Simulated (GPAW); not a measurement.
# O K edge of AlHO2 (delta-AlOOH, Pmn2_1): cell size and cost

How large a supercell does the O K edge of AlHO2 (delta-AlOOH, Pmn2_1) need, and what does it cost? The absorber has 1 H at 1.05 Å, 2 Al at 1.96 Å and 1 Al at 2.03 Å (distorted tetrahedral, site symmetry m).

The runs were made apart and are set side by side; the one with the holes farthest apart serves as the reference. All curves get a further Gaussian of 1.5 eV full width, so that line shapes and meshes matter less.

### 1. Cost and result by level

| run | hole distance (Å) | k mesh | core time | raw zero (eV) | zero less the added terms (eV) | r.m.s. from the reference after the best shift (%) |
| --- | --- | --- | --- | --- | --- | --- |
| GPAW LDA, 16 atoms | 5.1 | 5×5×5 | 9.6 min | 538.3 | 529.4 | 9 |
| GPAW LDA, 32 atoms | 6.3 | 4×4×4 | 32 min | 538.7 | 529.8 | - |

Times are from shared hosts. The zero: total-energy differences plus the lowest empty eigenvalue of the charged cell, less 8.8 eV, the free-atom term for the hole's spin; LDA puts this hole about 4 eV below PBE, itself good to a few eV.

| E (eV) | GPAW LDA, 16 atoms | GPAW LDA, 32 atoms |
| --- | --- | --- |
| -2.00 | 0.00 | 0.00 |
| -1.25 | 0.00 | 0.00 |
| -0.50 | 0.01 | 0.01 |
| 0.25 | 0.04 | 0.06 |
| 1.00 | 0.15 | 0.22 |
| 1.75 | 0.42 | 0.81 |
| 2.50 | 1.16 | 2.16 |
| 3.25 | 2.46 | 3.32 |
| 4.00 | 3.24 | 3.14 |
| 4.75 | 2.73 | 2.45 |
| 5.50 | 2.11 | 2.08 |
| 6.25 | 2.17 | 2.00 |
| 7.00 | 2.35 | 1.86 |
| 7.75 | 2.04 | 1.45 |
| 8.50 | 1.40 | 1.01 |
| 9.25 | 0.89 | 0.70 |
| 10.00 | 0.60 | 0.50 |
| 10.75 | 0.43 | 0.35 |
| 11.50 | 0.32 | 0.26 |
| 12.25 | 0.25 | 0.23 |
| 13.00 | 0.25 | 0.26 |
| 13.75 | 0.29 | 0.31 |
| 14.50 | 0.33 | 0.35 |
| 15.25 | 0.36 | 0.37 |
| 16.00 | 0.38 | 0.39 |
| 16.75 | 0.41 | 0.42 |
| 17.50 | 0.43 | 0.45 |
| 18.25 | 0.46 | 0.48 |
| 19.00 | 0.48 | 0.50 |
| 19.75 | 0.51 | 0.53 |
| 20.50 | 0.54 | 0.56 |
| 21.25 | 0.57 | 0.58 |
| 22.00 | 0.59 | 0.58 |
| 22.75 | 0.59 | 0.56 |
| 23.50 | 0.56 | 0.52 |
| 24.25 | 0.53 | 0.47 |
| 25.00 | 0.50 | 0.45 |
| 25.75 | 0.48 | 0.46 |
| 26.50 | 0.49 | 0.48 |
| 27.25 | 0.50 | 0.51 |
| 28.00 | 0.51 | 0.52 |

### 2. Reading

The smallest cell differs from the reference by 9 % r.m.s. after a shift of 0.6 eV at 0.30 of its cost, so it already gives the shape. Its highest intensity below 16 eV lies at 4.0 eV against 3.5 eV. Whether the reference itself is converged wasn't tested.

 Lifetime broadening is put in by hand, and intensities beyond about 20 eV depend on it. Meshes are coarse enough for small ripples in AlHO2 (delta-AlOOH, Pmn2_1) and AlHO2 (delta-AlOOH, Pmn2_1). All cells keep the holes under 6.5 Å apart, so shapes are probably not fully converged. AlHO2 (delta-AlOOH, Pmn2_1) and AlHO2 (delta-AlOOH, Pmn2_1) have several inequivalent sites of the absorber; only the listed one is shown, while a measurement adds them all. The structures are entries of the Crystallography Open Database, used as given.

Wall times in the study that this comes from, which may hold more runs than are used here (GPAW, LDA, AlHO2, cutoff 500 eV), on shared hosts:

| run | atoms | k-mesh | spectrum's k-mesh | empty bands | core hole | hardware | wall time |
| --- | --- | --- | --- | --- | --- | --- | --- |
| SCF | 8 | 9×6×5 | – | – | – | 4 MPI ranks of Arm Neoverse V1 | 16 s |
| SCF | 32 | 4×4×4 | – | – | – | 4 MPI ranks of Arm Neoverse V1 | 3 min |
| core-level spectrum | 32 | 4×4×4 | 4×4×4 | 137 | FCH | 4 MPI ranks of Arm Neoverse V1 | 8.1 min |
| SCF | 8 | 9×6×5 | – | – | – | 4 MPI ranks of Arm Neoverse V2 | 13 s |
| SCF | 16 | 4×4×4 | – | – | – | 4 MPI ranks of Arm Neoverse V2 | 34 s |
| core-level spectrum | 16 | 4×4×4 | 5×5×5 | 70 | FCH | 4 MPI ranks of Arm Neoverse V2 | 2.4 min |

[Hosts, paths, dates, database ids (printed as entryN), source tags and the programs' standing remarks are cut or masked in the printed files.]
